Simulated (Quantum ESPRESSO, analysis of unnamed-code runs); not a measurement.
# Vibrations at H_F in NaF (Fm-3m) from displaced atoms (Quantum ESPRESSO)

Aim: the highest vibrational modes at H_F in NaF (Fm-3m), charge +1, from forces under small displacements. Model: a cell of 54 host atoms with 1 F taken out and 1 H put in.

Main program and level: Quantum ESPRESSO 7.5; Quantum ESPRESSO plane-wave DFT, PBEsol, GBRV 1.5 PBEsol potentials; relaxation and finite-displacement force constants of a defect supercell.

### 1. Starting point

The cell holds 54 atoms: 27 Na, 26 F and 1 H. Cell: a = 9.853 Å, b = 9.853 Å, c = 9.853 Å, α = 60.0°, β = 60.0°, γ = 60.0°. It derives from NaF. Nearest the centre at fractional (0.500, 0.500, 0.500): H28 at 0.02 Å, Na45 at 2.31 Å, Na33 at 2.31 Å, Na35 at 2.32 Å, Na51 at 2.32 Å, Na29 at 2.32 Å, Na47 at 2.32 Å, F10 at 3.27 Å. The cell carries charge +1.

The host's cell was relaxed beforehand at this level; the supercell's shortest repeat is 9.9 Å, and it is sampled at the zone centre.

### 2. Relaxation

Harmonic modes want a structure without forces; the start is slightly displaced and has no symmetry.

Input file pw.in:

```
&CONTROL
  calculation = 'relax'
  prefix = 'pwscf'
  outdir = './tmp'
  pseudo_dir = './pseudo'
  tprnfor = .true.
  disk_io = 'low'
  nstep = 90
  forc_conv_thr = 0.00047
  etot_conv_thr = 0.0001
/
&SYSTEM
  ibrav = 0
  nat = 54
  ntyp = 3
  ecutwfc = 45
  ecutrho = 360
  nbnd = 221
  occupations = 'smearing'
  smearing = 'fd'
  degauss = 0.00073499
  nspin = 2
  starting_magnetization(1) = 0.0556
  starting_magnetization(2) = 0.0714
  starting_magnetization(3) = 0.5
  tot_magnetization = 1
  tot_charge = 1
  nosym = .true.
/
&ELECTRONS
  conv_thr = 5d-08
  electron_maxstep = 100
  mixing_beta = 0.3
/
&IONS
  ion_dynamics = 'bfgs'
/
ATOMIC_SPECIES
Na    22.9898 na_pbesol_v1.5.uspp.F.UPF
F     18.9984 f_pbesol_v1.4.uspp.F.UPF
H      1.0080 h_pbesol_v1.4.uspp.F.UPF
CELL_PARAMETERS bohr
   0.0000000000   13.1655694862   13.1655694862
  13.1655694862    0.0000000000   13.1655694862
  13.1655694862   13.1655694862    0.0000000000
ATOMIC_POSITIONS bohr
Na    -0.0233122585   -0.0035425450    0.0163227525
F      4.3771690099    4.3367195652    4.3982295294
Na     4.3603610493    4.4200977407   -0.0279959055
F      8.7532767115    8.7954942397    4.3658803351
Na     8.7430579584    8.7813689626    0.0014621930
F     13.2072683086   13.1649351276    4.3828081026
Na     4.4006224539    0.0129313666    4.3864626915
F      8.7838869897    4.3903821291    8.7880134245
Na     8.7912082820    4.4170487673    4.3753958357
F     13.1692186805    8.8061073374    8.7949371725
Na    13.1366337664    8.7310885953    4.4264613045
F     17.5737968762   13.1485472579    8.7564827867
Na     8.7825720625   -0.0227521025    8.7323170012
F     13.1233531905    4.4320740115   13.2437658488
Na    13.1810587475    4.3822724031    8.7896630027
F     17.5627456774    8.7755089727   13.1422143615
Na    17.5646446708    8.8157521918    8.7442591235
F     21.9426510166   13.1525055519   13.1633455818
Na    -0.0268049115    4.3651371155    4.3766332119
F      4.3855604794    8.8100013844    8.8296988570
Na     4.3901470933    8.7683312456    4.4216189707
F      8.7619934774   13.1364345606    8.7523589351
Na     8.8091986043   13.1774182026    4.3945318078
F     13.2036222276   17.5547547163    8.7569515866
Na     4.4057724878    4.4184494764    8.7685055593
F      8.7929325747    8.7763001926   13.1608669464
Na     8.7613014250    8.7736302760    8.7691018275
H     13.1509913195   13.2029062114   13.1503319643
Na    13.1465264689   13.1565129921    8.7787408650
F     17.5439568321   17.5729954714   13.1802624852
Na     8.7664353698    4.3832961623   13.1666621170
F     13.1520976520    8.7662243591   17.5390259740
Na    13.2136312339    8.7927973770   13.1546395466
F     17.5252685312   13.2044141826   17.5677929721
Na    17.5432947074   13.1985805476   13.1267757689
F     21.9031299070   17.5498488805   17.4867196126
Na     0.0110329084    8.7748176674    8.7208016375
F      4.4144745992   13.1899511114   13.1270376323
Na     4.3870112848   13.1833619277    8.7495576118
F      8.8058552765   17.5478898811   13.0845516741
Na     8.8254230798   17.5516058550    8.7572102360
F     13.1230104586   21.9876580339   13.1087578870
Na     4.3837367819    8.7655287079   13.1787769324
F      8.7767849959   13.1571938469   17.5978195216
Na     8.7988738442   13.2322699814   13.1398227653
F     13.1470194519   17.5083046969   17.5758842097
Na    13.1741638029   17.5578508304   13.1801607433
F     17.5909826100   22.0048826979   17.5711898025
Na     8.7994888513    8.7382068803   17.5315809582
F     13.1659798642   13.1688271947   21.9458449465
Na    13.2106506356   13.1717022593   17.5514136291
F     17.5734863964   17.5098983726   21.9429480795
Na    17.5365259255   17.5955981761   17.5366937265
F     21.9429982916   21.9358246259   21.9286891548
K_POINTS gamma
```

On the command line:

```sh
> OMP_NUM_THREADS=1 mpirun -n 4 pw.x -in pw.in > pw.out
```

Output:

```text
[shortened: banners, details of potentials and solvers, and blank lines are left out]
     gamma-point specific algorithms are used
     one sub-group per band group will be used
     scalapack distributed-memory algorithm (size of sub-group:  2*  2 procs)
     bravais-lattice index     =            0
     lattice parameter (alat)  =      18.6189  a.u.
     unit-cell volume          =    4564.0348 (a.u.)^3
     number of atoms/cell      =           54
     number of atomic types    =            3
     number of electrons       =       425.00 (up: 213.00, down: 212.00)
     number of Kohn-Sham states=          221
     kinetic-energy cutoff     =      45.0000  Ry
     charge density cutoff     =     360.0000  Ry
     scf convergence threshold =      5.0E-08
     mixing beta               =       0.3000
     number of iterations used =            8  plain     mixing
     energy convergence thresh.=      1.0E-04
     force convergence thresh. =      4.7E-04
     Exchange-correlation= SLA  PW   PSX  PSC
                           (   1   4  10   8   0   0   0)
     nstep                     =           90
     crystal axes: (cart. coord. in units of alat)
               a(1) = (   0.000000   0.707107   0.707107 )
               a(2) = (   0.707107   0.000000   0.707107 )
               a(3) = (   0.707107   0.707107   0.000000 )
     PseudoPot. # 1 for Na read from file:
     na_pbesol_v1.5.uspp.F.UPF
     Pseudo is Ultrasoft, Zval =  9.0
[...]
PseudoPot. # 2 for F  read from file:
     f_pbesol_v1.4.uspp.F.UPF
     Pseudo is Ultrasoft, Zval =  7.0
     PseudoPot. # 3 for H  read from file:
     h_pbesol_v1.4.uspp.F.UPF
     Pseudo is Ultrasoft, Zval =  1.0
     atomic species   valence    mass     pseudopotential
     Na                9.00    22.98980     Na( 1.00)
     F                 7.00    18.99840     F ( 1.00)
     H                 1.00     1.00800     H ( 1.00)
     Starting magnetic structure
     atomic species   magnetization
     Na              0.056
     F               0.071
     H               0.500
     No symmetry found
     site n.     atom                  positions (alat units)
         1        Na     tau(   1) = (  -0.0012521  -0.0001903   0.0008767  )
         2        F      tau(   2) = (   0.2350924   0.2329200   0.2362236  )
         3        Na     tau(   3) = (   0.2341897   0.2373981  -0.0015036  )
         4        F      tau(   4) = (   0.4701279   0.4723953   0.2344861  )
[...]
number of k points=     1  Fermi-Dirac smearing, width (Ry)=  0.0007
                       cart. coord. in units 2pi/alat
        k(    1) = (   0.0000000   0.0000000   0.0000000), wk =   1.0000000
     Dense  grid:   263110 G-vectors     FFT dimensions: ( 120, 120, 120)
     Smooth grid:    93111 G-vectors     FFT dimensions: (  80,  80,  80)
     Generating pointlists ...
     new r_m :   0.0952 (alat units)  1.7733 (a.u.) for type    1
     new r_m :   0.0952 (alat units)  1.7733 (a.u.) for type    2
     new r_m :   0.0964 (alat units)  1.7953 (a.u.) for type    3
     starting charge     425.8264, renormalised to     425.0000
     Self-consistent Calculation
     iteration #  1     ecut=    45.00 Ry     beta= 0.30
     total energy              =   -3837.14675752 Ry
     estimated scf accuracy    <       6.71565833 Ry
     total magnetization       =     1.00 Bohr mag/cell
     absolute magnetization    =     3.68 Bohr mag/cell
     iteration #  2     ecut=    45.00 Ry     beta= 0.30
     total energy              =   -3838.10000952 Ry
     estimated scf accuracy    <       0.64668648 Ry
     total magnetization       =     1.00 Bohr mag/cell
[...]
[... 110 further cycles ...]
[...]
iteration #  5     ecut=    45.00 Ry     beta= 0.30
     total energy              =   -3838.29430043 Ry
     estimated scf accuracy    <          2.0E-09 Ry
     total magnetization       =     1.00 Bohr mag/cell
     absolute magnetization    =     1.03 Bohr mag/cell
     iteration #  6     ecut=    45.00 Ry     beta= 0.30
     Magnetic moment per site  (integrated on atomic sphere of radius R)
     atom   1 (R=0.090)  charge=  7.8587  magn=  0.0000
     atom   2 (R=0.090)  charge=  6.7557  magn= -0.0000
     atom   3 (R=0.090)  charge=  7.8492  magn=  0.0001
     atom   4 (R=0.090)  charge=  6.7558  magn= -0.0000
[...]
End of self-consistent calculation
 ------ SPIN UP ------------
          k = 0.0000 0.0000 0.0000 ( 11645 PWs)   bands (ev):
   -46.3960 -46.3946 -46.3943 -46.3937 -46.3927 -46.3920 -46.1506 -46.1485
   -46.1470 -46.1452 -46.1439 -46.1423 -46.1416 -46.1410 -46.1401 -46.1380
   -46.1379 -46.1355 -46.0423 -46.0417 -46.0383 -46.0378 -46.0367 -46.0362
   -46.0360 -46.0333 -45.6487 -19.0228 -19.0216 -19.0189 -18.9940 -18.9926
[...]
------ SPIN DOWN ----------
          k = 0.0000 0.0000 0.0000 ( 11645 PWs)   bands (ev):
   -46.3938 -46.3923 -46.3921 -46.3915 -46.3904 -46.3897 -46.1505 -46.1484
   -46.1469 -46.1450 -46.1437 -46.1422 -46.1415 -46.1409 -46.1400 -46.1379
   -46.1378 -46.1354 -46.0423 -46.0417 -46.0383 -46.0379 -46.0368 -46.0362
   -46.0360 -46.0334 -45.6486 -19.0173 -19.0160 -19.0134 -18.9910 -18.9896
[...]
the spin up/dw Fermi energies are     2.7352    0.9769 ev
!    total energy              =   -3838.29430049 Ry
     estimated scf accuracy    <          4.0E-10 Ry
     smearing contrib. (-TS)   =      -0.00000000 Ry
     internal energy E=F+TS    =   -3838.29430049 Ry
     The total energy is F=E-TS. E is the sum of the following terms:
     one-electron contribution =   -2387.13928095 Ry
     hartree contribution      =    1366.54096017 Ry
     xc contribution           =    -624.05913050 Ry
     ewald contribution        =   -2193.63684922 Ry
     total magnetization       =     1.00 Bohr mag/cell
     absolute magnetization    =     1.03 Bohr mag/cell
     convergence has been achieved in   6 iterations
     Forces acting on atoms (cartesian axes, Ry/au):
     atom    1 type  1   force =     0.00004319    0.00018521   -0.00015536
     atom    2 type  2   force =    -0.00004776   -0.00014492    0.00024838
     atom    3 type  1   force =    -0.00029861   -0.00039385    0.00002015
     atom    4 type  2   force =     0.00015293    0.00009684   -0.00011807
[...]
Total force =     0.003653     Total SCF correction =     0.000121
     Energy error            =      6.4E-05 Ry
     Gradient error          =      7.9E-04 Ry/Bohr
     number of scf cycles    =  14
     number of bfgs steps    =  13
     energy             old  =   -3838.2942369122 Ry
     energy             new  =   -3838.2943004920 Ry
     CASE: energy            _new < energy            _old
     new trust radius        =       0.0060387895 bohr
     new conv_thr            =       0.0000000005 Ry
ATOMIC_POSITIONS (bohr)
Na              -0.0009835873        0.0048801521       -0.0025432667
F                4.3867192338        4.3871907427        4.3752114596
Na               4.3850066660        4.3941479738       -0.0068747760
F                8.7780210479        8.7828166699        4.3784440407
[...]
Generating pointlists ...
     Self-consistent Calculation
     iteration #  1     ecut=    45.00 Ry     beta= 0.30
     total energy              =   -3838.29435388 Ry
     estimated scf accuracy    <       0.00002468 Ry
     total magnetization       =     1.00 Bohr mag/cell
     absolute magnetization    =     1.03 Bohr mag/cell
     iteration #  2     ecut=    45.00 Ry     beta= 0.30
     total energy              =   -3838.29435231 Ry
     estimated scf accuracy    <       0.00000678 Ry
     total magnetization       =     1.00 Bohr mag/cell
[...]
iteration #  6     ecut=    45.00 Ry     beta= 0.30
     total energy              =   -3838.29435463 Ry
     estimated scf accuracy    <          8.3E-10 Ry
     total magnetization       =     1.00 Bohr mag/cell
     absolute magnetization    =     1.03 Bohr mag/cell
     iteration #  7     ecut=    45.00 Ry     beta= 0.30
     Magnetic moment per site  (integrated on atomic sphere of radius R)
     atom   1 (R=0.090)  charge=  7.8587  magn=  0.0000
     atom   2 (R=0.090)  charge=  6.7557  magn= -0.0000
     atom   3 (R=0.090)  charge=  7.8493  magn=  0.0001
     atom   4 (R=0.090)  charge=  6.7558  magn= -0.0000
[...]
End of self-consistent calculation
 ------ SPIN UP ------------
          k = 0.0000 0.0000 0.0000 ( 11645 PWs)   bands (ev):
   -46.4034 -46.4019 -46.4011 -46.4001 -46.3993 -46.3968 -46.1469 -46.1440
   -46.1434 -46.1420 -46.1416 -46.1413 -46.1410 -46.1399 -46.1393 -46.1380
   -46.1374 -46.1370 -46.0366 -46.0364 -46.0328 -46.0327 -46.0322 -46.0318
   -46.0308 -46.0302 -45.6591 -19.0215 -19.0214 -19.0206 -18.9980 -18.9975
[...]
------ SPIN DOWN ----------
          k = 0.0000 0.0000 0.0000 ( 11645 PWs)   bands (ev):
   -46.4011 -46.3996 -46.3989 -46.3979 -46.3971 -46.3945 -46.1467 -46.1439
   -46.1433 -46.1418 -46.1414 -46.1412 -46.1409 -46.1398 -46.1392 -46.1379
   -46.1373 -46.1369 -46.0366 -46.0364 -46.0328 -46.0327 -46.0322 -46.0319
   -46.0309 -46.0302 -45.6591 -19.0160 -19.0159 -19.0151 -18.9952 -18.9947
[...]
the spin up/dw Fermi energies are     2.7410    0.9823 ev
!    total energy              =   -3838.29435469 Ry
     estimated scf accuracy    <          7.7E-11 Ry
     smearing contrib. (-TS)   =      -0.00000000 Ry
     internal energy E=F+TS    =   -3838.29435469 Ry
     The total energy is F=E-TS. E is the sum of the following terms:
     one-electron contribution =   -2387.73971259 Ry
     hartree contribution      =    1366.84357673 Ry
     xc contribution           =    -624.06013797 Ry
     ewald contribution        =   -2193.33808086 Ry
     total magnetization       =     1.00 Bohr mag/cell
     absolute magnetization    =     1.03 Bohr mag/cell
     convergence has been achieved in   7 iterations
     Forces acting on atoms (cartesian axes, Ry/au):
     atom    1 type  1   force =     0.00006317    0.00012637   -0.00015972
     atom    2 type  2   force =    -0.00013977   -0.00011209    0.00004103
     atom    3 type  1   force =    -0.00010331   -0.00022025    0.00000485
     atom    4 type  2   force =     0.00028144    0.00014317   -0.00020980
[...]
Total force =     0.001949     Total SCF correction =     0.000081
     Energy error            =      5.4E-05 Ry
     Gradient error          =      4.4E-04 Ry/Bohr
     bfgs converged in  15 scf cycles and  14 bfgs steps
     (criteria: energy <  1.0E-04 Ry, force <  4.7E-04 Ry/Bohr)
     End of BFGS Geometry Optimization
     Final energy             =   -3838.2943546940 Ry
Begin final coordinates
ATOMIC_POSITIONS (bohr)
Na              -0.0009835873        0.0048801521       -0.0025432667
F                4.3867192338        4.3871907427        4.3752114596
Na               4.3850066660        4.3941479738       -0.0068747760
F                8.7780210479        8.7828166699        4.3784440407
[...]
End final coordinates
   JOB DONE.
```

Run time: 12 min. Hardware: 4 MPI ranks of Arm Neoverse V1, shared host; peak memory 1.5 GiB; 50 min of CPU time.

[end of part 1 of 2]

[Logs are printed without paths, hosts, clocks, repeated set-up lines and the standing remarks that a program may print on its own settings, such as how far it seeks lower states.]

[Hosts, paths, dates, database ids (printed as entryN), source tags and the programs' standing remarks are cut or masked in the printed files.]
